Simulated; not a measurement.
# Preparing ZrO2 (P2_1/c) as a host crystal, part 2 of 3

Before any defect goes in: ZrO2 (P2_1/c) at rest, and how it screens a charge.

Plane-wave PAW DFT, PBEsol; relaxation of the host's cell and atoms; PAW set soft_1 (the session's first sound run).

So far. Step 3 (Dielectric tensors of the host): The principal values of the electronic dielectric tensor are 5.00, 5.46 and 5.47. The principal values of the static dielectric tensor are 16.87, 21.49 and 23.57.

## 4. Defect free supercell relaxed in its symmetry

This cell, the one that will hold the defects, is built from the relaxed host. Its coarser k-points can move the atoms a little, so it is relaxed from the symmetric sites, as the reference for the test of stability.

This step: plane-wave PAW DFT, PBEsol; relaxation of the defect-free supercell in its symmetry; PAW set soft_1.

System of this step: ZrO2 (P2_1/c). The cell holds 72 atoms: 24 Zr and 48 O. Its edges and angles: a = 11.504 Å, b = 7.311 Å, c = 10.592 Å, α = 83.3°, β = 98.6°, γ = 107.6°.

pristine.symmetric/input.yaml reads:

```yaml
crystal:
  lattice:
    - [10.2558166326, 5.2112279209, -0.0142250002]
    - [-5.1279083163, 5.2112279209, 0.0071125001]
    - [-1.7533992534, 0.0, 10.4458632085]
  atoms:
    - { symbol: Zr, position: [0.2265255328, 0.7302028393, 0.3952631657] }
    - { symbol: Zr, position: [0.5598588661, 0.396869506, 0.3952631657] }
    - { symbol: Zr, position: [0.8931921995, 0.0635361726, 0.3952631657] }
    - { symbol: Zr, position: [0.0887066181, 0.4545650099, 0.1452631656] }
    - { symbol: Zr, position: [0.4220399514, 0.1212316766, 0.1452631656] }
    - { symbol: Zr, position: [0.7553732847, 0.7878983433, 0.1452631656] }
    - { symbol: Zr, position: [0.2446267153, 0.2121016567, 0.3547368343] }
    - { symbol: Zr, position: [0.5779600486, 0.8787683234, 0.3547368343] }
    - { symbol: Zr, position: [0.9112933819, 0.5454349901, 0.3547368343] }
    - { symbol: Zr, position: [0.1068078005, 0.9364638274, 0.1047368344] }
    - { symbol: Zr, position: [0.4401411339, 0.603130494, 0.1047368344] }
    - { symbol: Zr, position: [0.7734744672, 0.2697971607, 0.1047368344] }
    - { symbol: O, position: [0.0778342205, 0.0856903094, 0.4206735136] }
    - { symbol: O, position: [0.4111675538, 0.7523569761, 0.4206735136] }
    - { symbol: O, position: [0.7445008871, 0.4190236428, 0.4206735136] }
    - { symbol: O, position: [0.1354845339, 0.2009909363, 0.1706735136] }
    - { symbol: O, position: [0.4688178672, 0.867657603, 0.1706735136] }
    - { symbol: O, position: [0.8021512005, 0.5343242697, 0.1706735136] }
    - { symbol: O, position: [0.2696856099, 0.9880324344, 0.0102436683] }
    - { symbol: O, position: [0.6030189432, 0.6546991011, 0.0102436683] }
    - { symbol: O, position: [0.9363522766, 0.3213657677, 0.0102436683] }
    - { symbol: O, position: [0.0687930863, 0.6889249581, 0.2397563318] }
    - { symbol: O, position: [0.4021264197, 0.3555916247, 0.2397563318] }
    - { symbol: O, position: [0.735459753, 0.0222582914, 0.2397563318] }
    - { symbol: O, position: [0.264540247, 0.9777417086, 0.2602436682] }
    - { symbol: O, position: [0.5978735803, 0.6444083753, 0.2602436682] }
    - { symbol: O, position: [0.9312069137, 0.3110750419, 0.2602436682] }
    - { symbol: O, position: [0.0636477234, 0.6786342323, 0.4897563318] }
    - { symbol: O, position: [0.3969810568, 0.3453008989, 0.4897563318] }
    - { symbol: O, position: [0.7303143901, 0.0119675656, 0.4897563318] }
    - { symbol: O, position: [0.1978487995, 0.4656757303, 0.3293264864] }
    - { symbol: O, position: [0.5311821328, 0.132342397, 0.3293264864] }
    - { symbol: O, position: [0.8645154661, 0.7990090637, 0.3293264864] }
    - { symbol: O, position: [0.2554991129, 0.5809763572, 0.0793264864] }
    - { symbol: O, position: [0.5888324462, 0.2476430239, 0.0793264864] }
    - { symbol: O, position: [0.9221657795, 0.9143096906, 0.0793264864] }
    - { symbol: Zr, position: [0.2265255328, 0.7302028393, 0.8952631656] }
    - { symbol: Zr, position: [0.5598588661, 0.396869506, 0.8952631656] }
    - { symbol: Zr, position: [0.8931921995, 0.0635361726, 0.8952631656] }
    - { symbol: Zr, position: [0.0887066181, 0.4545650099, 0.6452631656] }
    - { symbol: Zr, position: [0.4220399514, 0.1212316766, 0.6452631656] }
    - { symbol: Zr, position: [0.7553732847, 0.7878983433, 0.6452631656] }
    - { symbol: Zr, position: [0.2446267153, 0.2121016567, 0.8547368343] }
    - { symbol: Zr, position: [0.5779600486, 0.8787683234, 0.8547368343] }
    - { symbol: Zr, position: [0.9112933819, 0.5454349901, 0.8547368343] }
    - { symbol: Zr, position: [0.1068078005, 0.9364638274, 0.6047368344] }
    - { symbol: Zr, position: [0.4401411339, 0.603130494, 0.6047368344] }
    - { symbol: Zr, position: [0.7734744672, 0.2697971607, 0.6047368344] }
    - { symbol: O, position: [0.0778342205, 0.0856903094, 0.9206735136] }
    - { symbol: O, position: [0.4111675538, 0.7523569761, 0.9206735136] }
    - { symbol: O, position: [0.7445008871, 0.4190236428, 0.9206735136] }
    - { symbol: O, position: [0.1354845339, 0.2009909363, 0.6706735135] }
    - { symbol: O, position: [0.4688178672, 0.867657603, 0.6706735135] }
    - { symbol: O, position: [0.8021512005, 0.5343242697, 0.6706735135] }
    - { symbol: O, position: [0.2696856099, 0.9880324344, 0.5102436682] }
    - { symbol: O, position: [0.6030189432, 0.6546991011, 0.5102436682] }
    - { symbol: O, position: [0.9363522766, 0.3213657677, 0.5102436682] }
    - { symbol: O, position: [0.0687930863, 0.6889249581, 0.7397563318] }
    - { symbol: O, position: [0.4021264197, 0.3555916247, 0.7397563318] }
    - { symbol: O, position: [0.735459753, 0.0222582914, 0.7397563318] }
    - { symbol: O, position: [0.264540247, 0.9777417086, 0.7602436682] }
    - { symbol: O, position: [0.5978735803, 0.6444083753, 0.7602436682] }
    - { symbol: O, position: [0.9312069137, 0.3110750419, 0.7602436682] }
    - { symbol: O, position: [0.0636477234, 0.6786342323, 0.9897563318] }
    - { symbol: O, position: [0.3969810568, 0.3453008989, 0.9897563318] }
    - { symbol: O, position: [0.7303143901, 0.0119675656, 0.9897563318] }
    - { symbol: O, position: [0.1978487995, 0.4656757303, 0.8293264865] }
    - { symbol: O, position: [0.5311821328, 0.132342397, 0.8293264865] }
    - { symbol: O, position: [0.8645154661, 0.7990090637, 0.8293264865] }
    - { symbol: O, position: [0.2554991129, 0.5809763572, 0.5793264864] }
    - { symbol: O, position: [0.5888324462, 0.2476430239, 0.5793264864] }
    - { symbol: O, position: [0.9221657795, 0.9143096906, 0.5793264864] }
basis:
  ecutwfc: 420
  xc_grid: 2
hamiltonian:
  xc: pbesol
  pseudopotentials: { kind: paw, paw: { folder: soft_1 }, xc_functional: pbe }
kpoints:
  mp_grid: { grid: [1, 1, 1] }
scf:
  occupations: { method: fermi_dirac, width: 0.01 }
  max_iter: 100
  lower_state_search: "off"
output:
  forces: true
relax:
  f_tol: 0.015
  max_steps: 60
  escape_saddle: false
checkpoint:
  write: "../pristine.symmetric.run"
  compress: false
  write_wavefunctions: false
  write_every: 100000
```

Run with:

```bash
dft run input.yaml --threads 32 --pin off --max-ram 84787MiB --backend cuda --events-out ev --progress --plain --runs-dir out --max-vram 78GiB
```

Numbers of over 12 decimals in the logs are rounded to 6 here.

The program printed:

```text
[...]
Crystal: 72 atoms, lattice volume = 837.230 Å³
Basis set: ecut = 420 eV, 16369 PW (Γ), exchange–correlation on 160×100×144 points (8 copies of the dense FFT grid, shifted against one another)
Bands: 360, of which v1, the nominal top of the filled ones, is band 288 counted from 1 (287 counted from 0)
Symmetry: 12 space group operations
[...]
k-points: 1
[...]
SCF iter   1: F=—  HF=-126142.270326 eV  |Δ(HF+E_count)|=         —  Δρ=5.21e-2  dr2=2.06e1  Hψ=1329
[...]
SCF iter   2: F=—  HF=-126140.511492 eV  |Δ(HF+E_count)|=    1.76e0  Δρ=3.06e-2  dr2=6.83e0  Hψ=426
[...]
SCF iter   9: F=-126139.688669 eV  HF=-126139.688669 eV  |Δ(HF+E_count)|=   9.59e-6  Δρ=8.31e-6  dr2=5.44e-7  Hψ=1083
SCF 1 converged in 9 iterations: F = -126139.688669 eV  dr2 = 5.44e-7
[...]
relax step   1: F+E_penalty+E_count = -126139.68866888 eV  Δ(F+E_penalty+E_count) = +0.000e0 eV  max|allowed force component| = 3.011e-1 eV/Å  Δτ_max = 0.0000 Å  (9 SCF iters, dr2 threshold 5.63e-6 eV, accepted)
[...]
relax step   2: F+E_penalty+E_count = -126139.81108059 eV  Δ(F+E_penalty+E_count) = -1.224e-1 eV  max|allowed force component| = 1.778e-1 eV/Å  Δτ_max = 0.0415 Å  (5 SCF iters, dr2 threshold 5.67e-6 eV, accepted)
relax step   3: F+E_penalty+E_count = -126139.86803830 eV  Δ(F+E_penalty+E_count) = -5.696e-2 eV  max|allowed force component| = 1.370e-1 eV/Å  Δτ_max = 0.0282 Å  (6 SCF iters, dr2 threshold 1.98e-6 eV, accepted)
relax step   4: F+E_penalty+E_count = -126139.86779031 eV  Δ(F+E_penalty+E_count) = +2.480e-4 eV  max|allowed force component| = 1.628e-1 eV/Å  Δτ_max = 0.0440 Å  (6 SCF iters, dr2 threshold 6.55e-6 eV, rejected (line search))
relax step   5: F+E_penalty+E_count = -126139.89190752 eV  Δ(F+E_penalty+E_count) = -2.387e-2 eV  max|allowed force component| = 3.561e-2 eV/Å  Δτ_max = 0.0217 Å  (7 SCF iters, accepted)
relax step   6: F+E_penalty+E_count = -126139.89454303 eV  Δ(F+E_penalty+E_count) = -2.636e-3 eV  max|allowed force component| = 3.521e-2 eV/Å  Δτ_max = 0.0132 Å  (7 SCF iters, accepted)
[...]
SCF iter   1: F=—  HF=-126139.894559 eV  |Δ(HF+E_count)|=         —  Δρ=3.04e-4  dr2=4.74e-4  Hψ=935
[...]
SCF iter   2: F=—  HF=-126139.894241 eV  |Δ(HF+E_count)|=   3.18e-4  Δρ=1.44e-4  dr2=1.03e-4  Hψ=492
[...]
SCF iter   5: F=-126139.895150 eV  HF=-126139.895150 eV  |Δ(HF+E_count)|=   1.84e-7  Δρ=2.75e-6  dr2=6.69e-8  Hψ=1213
SCF 7 converged in 5 iterations: F = -126139.895150 eV  dr2 = 6.69e-8
relax step   7: F+E_penalty+E_count = -126139.89515013 eV  Δ(F+E_penalty+E_count) = -6.071e-4 eV  max|allowed force component| = 1.240e-2 eV/Å  Δτ_max = 0.0027 Å  (5 SCF iters, accepted)
SCF converged after 5 iterations
Free energy (F): -126139.895150 eV
[...]
Internal energy: -126139.895150 eV  (E = F + TS)
E sigma→0 (E₀):  -126139.895150 eV
Fermi energy:    12.396358 eV
[...]
--- Forces (eV/Å), atoms counted from 1 ---
  atom   1  Zr     0.01240387     0.00104701    -0.00445974
  atom   2  Zr     0.01240387     0.00104701    -0.00445974
  atom   3  Zr     0.01240387     0.00104701    -0.00445974
  atom   4  Zr     0.00842148     0.00401493     0.00641521
  atom   5  Zr     0.00842148     0.00401493     0.00641521
  atom   6  Zr     0.00842148     0.00401493     0.00641521
  [... 66 more lines of this table ...]
  max |Σ_I F_I| component: 1.21e-17 eV/Å
--- Relaxed structure (7 steps of the walk, 6 accepted, 0 SCFs on fresh bases) ---
  F+E_penalty+E_count = -126139.89515013 eV   max|allowed force component| = 1.240e-2 eV/Å
  atoms:
    - { symbol: Zr, position: [0.226909, 0.730429, 0.394368] }
    - { symbol: Zr, position: [0.560242, 0.397096, 0.394368] }
    - { symbol: Zr, position: [0.893575, 0.063763, 0.394368] }
    - { symbol: Zr, position: [0.088632, 0.454737, 0.145296] }
    - { symbol: Zr, position: [0.421966, 0.121404, 0.145296] }
    - { symbol: Zr, position: [0.755299, 0.788070, 0.145296] }
  [... 66 more lines of this table ...]
```

Run time: 5.7 s. Hardware: 1 × NVIDIA GB200 with 32 threads of Arm Neoverse V2, shared host; peak memory 1.2 GiB; 17 s of CPU time.

Relaxation path:

| step | energy less that of the first step (eV) | largest force component (eV/Å) |
| --- | --- | --- |
| 1 | 0.0000 | 0.3011 |
| 2 | -0.1224 | 0.1778 |
| 3 | -0.1794 | 0.1370 |
| 4 | -0.1791 | 0.1628 |
| 5 | -0.2032 | 0.0356 |
| 6 | -0.2059 | 0.0352 |
| 7 | -0.2065 | 0.0124 |

Relaxation step 4 was tried and not accepted.

The run keeps the 12 symmetry operations that it works with, so distortions that break them were not tested.

The atoms that moved most (Å):

| atom | dx | dy | dz | length |
| --- | --- | --- | --- | --- |
| O52 | 0.029 | 0.058 | -0.060 | 0.088 |
| O67 | -0.029 | -0.058 | 0.060 | 0.088 |
| O54 | 0.029 | 0.058 | -0.060 | 0.088 |
| O53 | 0.029 | 0.058 | -0.060 | 0.088 |
| O68 | -0.029 | -0.058 | 0.060 | 0.088 |
| O69 | -0.029 | -0.058 | 0.060 | 0.088 |
| O16 | 0.029 | 0.058 | -0.060 | 0.088 |
| O31 | -0.029 | -0.058 | 0.060 | 0.088 |

The relaxation ends 2.9 meV an atom lower, with a largest force component of 0.012 eV/Å.

## 5. Defect free supercell relaxed from displaced atoms

This step: plane-wave PAW DFT, PBEsol; relaxation of the defect-free supercell from random displacements, a test of the host's stability; PAW set soft_1.

pristine.rattled/input.yaml, as its differences from pristine.symmetric/input.yaml of step 4:

```diff
@@ -94,6 +94,6 @@
   f_tol: 0.015
-  max_steps: 60
-  escape_saddle: false
+  max_steps: 120
+  random_displacement: { amplitude: 0.06, seed: 635 }
 checkpoint:
-  write: "../pristine.symmetric.run"
+  write: "../pristine.rattled.run"
   compress: false
```

The program printed:

```text
[...]
Crystal: 72 atoms, lattice volume = 837.230 Å³
Basis set: ecut = 420 eV, 16369 PW (Γ), exchange–correlation on 160×100×144 points (8 copies of the dense FFT grid, shifted against one another)
Bands: 360, of which v1, the nominal top of the filled ones, is band 288 counted from 1 (287 counted from 0)
Symmetry: 1 space group operations
k-points: 1
[...]
SCF iter   1: F=—  HF=-126140.920885 eV  |Δ(HF+E_count)|=         —  Δρ=5.27e-2  dr2=2.14e1  Hψ=1306
[...]
SCF iter   2: F=—  HF=-126138.917138 eV  |Δ(HF+E_count)|=    2.00e0  Δρ=3.08e-2  dr2=7.00e0  Hψ=422
[...]
SCF iter  10: F=-126138.018143 eV  HF=-126138.018143 eV  |Δ(HF+E_count)|=   5.08e-7  Δρ=5.96e-6  dr2=2.85e-7  Hψ=929
SCF 1 converged in 10 iterations: F = -126138.018143 eV  dr2 = 2.85e-7
[...]
relax step   1: F+E_penalty+E_count = -126138.01814281 eV  Δ(F+E_penalty+E_count) = +0.000e0 eV  max|allowed force component| = 1.958e0 eV/Å  Δτ_max = 0.0000 Å  (10 SCF iters, dr2 threshold 5.63e-6 eV, accepted)
[...]
relax step   2: F+E_penalty+E_count = -126139.22582099 eV  Δ(F+E_penalty+E_count) = -1.208e0 eV  max|allowed force component| = 8.488e-1 eV/Å  Δτ_max = 0.1326 Å  (6 SCF iters, dr2 threshold 1.00e-4 eV, accepted)
relax step   3: F+E_penalty+E_count = -126139.85852332 eV  Δ(F+E_penalty+E_count) = -6.327e-1 eV  max|allowed force component| = 2.365e-1 eV/Å  Δτ_max = 0.1413 Å  (6 SCF iters, dr2 threshold 4.50e-5 eV, accepted)
relax step   4: F+E_penalty+E_count = -126139.54227731 eV  Δ(F+E_penalty+E_count) = +3.162e-1 eV  max|allowed force component| = 9.038e-1 eV/Å  Δτ_max = 0.0841 Å  (7 SCF iters, dr2 threshold 4.34e-6 eV, rejected (line search))
relax step   5: F+E_penalty+E_count = -126139.89088658 eV  Δ(F+E_penalty+E_count) = -3.236e-2 eV  max|allowed force component| = 8.365e-2 eV/Å  Δτ_max = 0.0344 Å  (8 SCF iters, accepted)
relax step   6: F+E_penalty+E_count = -126139.89340737 eV  Δ(F+E_penalty+E_count) = -2.521e-3 eV  max|allowed force component| = 6.612e-2 eV/Å  Δτ_max = 0.0159 Å  (7 SCF iters, dr2 threshold 5.43e-7 eV, accepted)
relax step   7: F+E_penalty+E_count = -126139.87885345 eV  Δ(F+E_penalty+E_count) = +1.455e-2 eV  max|allowed force component| = 2.192e-1 eV/Å  Δτ_max = 0.0105 Å  (7 SCF iters, dr2 threshold 5.47e-7 eV, rejected (line search))
relax step   8: F+E_penalty+E_count = -126139.89518731 eV  Δ(F+E_penalty+E_count) = -1.780e-3 eV  max|allowed force component| = 1.519e-2 eV/Å  Δτ_max = 0.0051 Å  (7 SCF iters, accepted)
[...]
SCF iter   1: F=—  HF=-126139.894325 eV  |Δ(HF+E_count)|=         —  Δρ=9.39e-5  dr2=4.32e-5  Hψ=613
[...]
SCF iter   2: F=—  HF=-126139.895287 eV  |Δ(HF+E_count)|=   9.62e-4  Δρ=4.90e-5  dr2=1.15e-5  Hψ=606
[...]
SCF iter   5: F=-126139.895286 eV  HF=-126139.895286 eV  |Δ(HF+E_count)|=   1.79e-8  Δρ=1.25e-6  dr2=1.08e-8  Hψ=940
SCF 9 converged in 5 iterations: F = -126139.895286 eV  dr2 = 1.08e-8
relax step   9: F+E_penalty+E_count = -126139.89528565 eV  Δ(F+E_penalty+E_count) = -9.834e-5 eV  max|allowed force component| = 8.781e-3 eV/Å  Δτ_max = 0.0016 Å  (5 SCF iters, accepted)
SCF converged after 5 iterations
Free energy (F): -126139.895286 eV
[...]
Internal energy: -126139.895286 eV  (E = F + TS)
E sigma→0 (E₀):  -126139.895286 eV
Fermi energy:    12.395462 eV
[...]
--- Forces (eV/Å), atoms counted from 1 ---
  atom   1  Zr    -0.00055069     0.00642633     0.00147563
  atom   2  Zr    -0.00167569     0.00033789     0.00105258
  atom   3  Zr     0.00069096    -0.00146469     0.00076909
  atom   4  Zr     0.00687766     0.00154106    -0.00285057
  atom   5  Zr    -0.00333206    -0.00143988    -0.00229365
  atom   6  Zr     0.00315402     0.00277278     0.00004547
  [... 66 more lines of this table ...]
  max |Σ_I F_I| component: 1.44e-5 eV/Å
--- Relaxed structure (9 steps of the walk, 7 accepted, 0 SCFs on fresh bases) ---
  F+E_penalty+E_count = -126139.89528565 eV   max|allowed force component| = 8.781e-3 eV/Å
  atoms:
    - { symbol: Zr, position: [0.226749, 0.729902, 0.394374] }
    - { symbol: Zr, position: [0.560121, 0.396629, 0.394364] }
    - { symbol: Zr, position: [0.893455, 0.063382, 0.394377] }
    - { symbol: Zr, position: [0.088464, 0.454346, 0.145347] }
    - { symbol: Zr, position: [0.421880, 0.120941, 0.145351] }
    - { symbol: Zr, position: [0.755129, 0.787650, 0.145313] }
  [... 66 more lines of this table ...]
```

Elapsed: 7.4 s, on 1 × NVIDIA GB200 with 32 threads; peak memory 1.2 GiB.

Relaxation path:

| step | energy less that of the first step (eV) | largest force component (eV/Å) |
| --- | --- | --- |
| 1 | 0.0000 | 1.9579 |
| 2 | -1.2077 | 0.8488 |
| 3 | -1.8404 | 0.2365 |
| 4 | -1.5241 | 0.9038 |
| 5 | -1.8727 | 0.0837 |
| 6 | -1.8753 | 0.0661 |
| 7 | -1.8607 | 0.2192 |
| 8 | -1.8770 | 0.0152 |
| 9 | -1.8771 | 0.0088 |

Relaxation steps 4, 7 were tried and not accepted.

The atoms that moved most (Å, from the sites as typed, ahead of the random displacement, the mean shift of all atoms taken out):

| atom | dx | dy | dz | length |
| --- | --- | --- | --- | --- |
| O33 | -0.029 | -0.058 | 0.060 | 0.089 |
| O32 | -0.029 | -0.059 | 0.060 | 0.089 |
| O54 | 0.030 | 0.058 | -0.060 | 0.089 |
| O52 | 0.029 | 0.059 | -0.060 | 0.089 |
| O53 | 0.029 | 0.059 | -0.059 | 0.089 |
| O31 | -0.029 | -0.058 | 0.060 | 0.088 |
| O17 | 0.030 | 0.058 | -0.060 | 0.088 |
| O67 | -0.029 | -0.058 | 0.060 | 0.088 |

The relaxation ends 26 meV an atom lower than the displaced start, with a largest force component of 0.0088 eV/Å.

## 6. Host on a dense mesh

This step: plane-wave PAW DFT, PBEsol; single point of the defect-free host, a test of the k-point sampling; PAW set soft_1.

System of this step: ZrO2 (P2_1/c). It takes space group P2_1/c (No. 14, monoclinic). Conventional cell: a = 5.128 Å, b = 5.211 Å, c = 5.296 Å, α = 90.00°, β = 99.61°, γ = 90.00°. Zr has 7 O at 2.05 to 2.25 Å nearest. O has 3 Zr at 2.05 to 2.15 Å nearest. Nearest to O lie 4 Zr at 2.15 to 2.25 Å. Farther neighbours and most contacts between anions are not listed.

dense/input.yaml reads:

```yaml
crystal:
  lattice:
    - [5.1279083163, 0.0, -0.0071125001]
    - [0.0, 5.2112279209, 0.0]
    - [-0.8766996267, 0.0, 5.2229316043]
  atoms:
    - { symbol: Zr, position: [0.7228482262, 0.956728372, 0.7905263313] }
    - { symbol: Zr, position: [0.7228482262, 0.543271628, 0.2905263313] }
    - { symbol: Zr, position: [0.2771517738, 0.456728372, 0.7094736687] }
    - { symbol: Zr, position: [0.2771517738, 0.043271628, 0.2094736687] }
    - { symbol: O, position: [0.0699781314, 0.1635245298, 0.8413470271] }
    - { symbol: O, position: [0.0699781314, 0.3364754702, 0.3413470271] }
    - { symbol: O, position: [0.5513387855, 0.2577180443, 0.0204873365] }
    - { symbol: O, position: [0.4486612145, 0.7577180443, 0.4795126635] }
    - { symbol: O, position: [0.5513387855, 0.2422819557, 0.5204873365] }
    - { symbol: O, position: [0.4486612145, 0.7422819557, 0.9795126635] }
    - { symbol: O, position: [0.9300218686, 0.6635245298, 0.6586529729] }
    - { symbol: O, position: [0.9300218686, 0.8364754702, 0.1586529729] }
basis:
  ecutwfc: 420
  xc_grid: 2
hamiltonian:
  xc: pbesol
  pseudopotentials: { kind: paw, paw: { folder: soft_1 }, xc_functional: pbe }
kpoints:
  mp_grid: { grid: [6, 6, 6] }
scf:
  occupations: { method: fermi_dirac, width: 0.01 }
  max_iter: 100
  lower_state_search: "off"
checkpoint:
  write: "../dense.run"
  compress: false
  write_wavefunctions: false
  write_every: 100000
```

The program printed:

```text
[...]
device memory: the entry about to start is reckoned to put 8.0 GiB on a device that reports 159.9 GiB free (of which the cap on the GPU budget leaves the run 78.0 GiB)
GPU FFT provider: cuFFT
GPU libraries: cuBLAS 13.8.1, cuFFT 12.4.0, cuSOLVER 12.3.2
GPU matrix products: emulated (plane waves: as basis.precision tells), large ones in fixed point in workspaces of 1.00 GiB
Crystal: 12 atoms, lattice volume = 139.538 Å³
Basis set: ecut = 420 eV, 2735 PW (Γ), exchange–correlation on 72×72×72 points (8 copies of the dense FFT grid, shifted against one another)
Bands: 60, of which v1, the nominal top of the filled ones, is band 48 counted from 1 (47 counted from 0)
Symmetry: 4 space group operations
[...]
k-points: 80 of 216
[...]
GPU buffer pool allocated for 46656 grid points (all kernels)
GPU transforms: local potential and band sums: pruned to the plane-wave sphere, on 36×36×36
[...]
SCF iter   1: F=—  HF=-21023.644070 eV  |Δ(HF+E_count)|=         —  Δρ=5.20e-2  dr2=3.43e0  Hψ=17641
[...]
SCF iter   9: F=-21023.217648 eV  HF=-21023.217648 eV  |Δ(HF+E_count)|=   1.36e-6  Δρ=4.48e-6  dr2=3.27e-8  Hψ=13022
SCF 1 converged in 9 iterations: F = -21023.217648 eV  dr2 = 3.27e-8
[...]
SCF converged after 9 iterations
Free energy (F): -21023.217648 eV
[...]
Internal energy: -21023.217648 eV  (E = F + TS)
E sigma→0 (E₀):  -21023.217648 eV
Fermi energy:    12.242516 eV
[...]
```

Wall time 1.9 s (1 × NVIDIA GB200 with 32 threads); peak memory 0.98 GiB; 4.1 s of CPU time.

(Continued in part 3 of 3.)

[Logs are printed without paths, hosts, clocks, repeated set-up lines and the standing remarks that a program may print on its own settings, such as how far it seeks lower states.]

[Hosts, paths, dates, database ids (printed as entryN), source tags and the programs' standing remarks are cut or masked in the printed files.]

[Runs of the host that timed out are not shown.]

[For some hosts the program warned that the k-mesh of the response run may be too coarse for force constants and the static dielectric constant; such warnings are not always shown.]
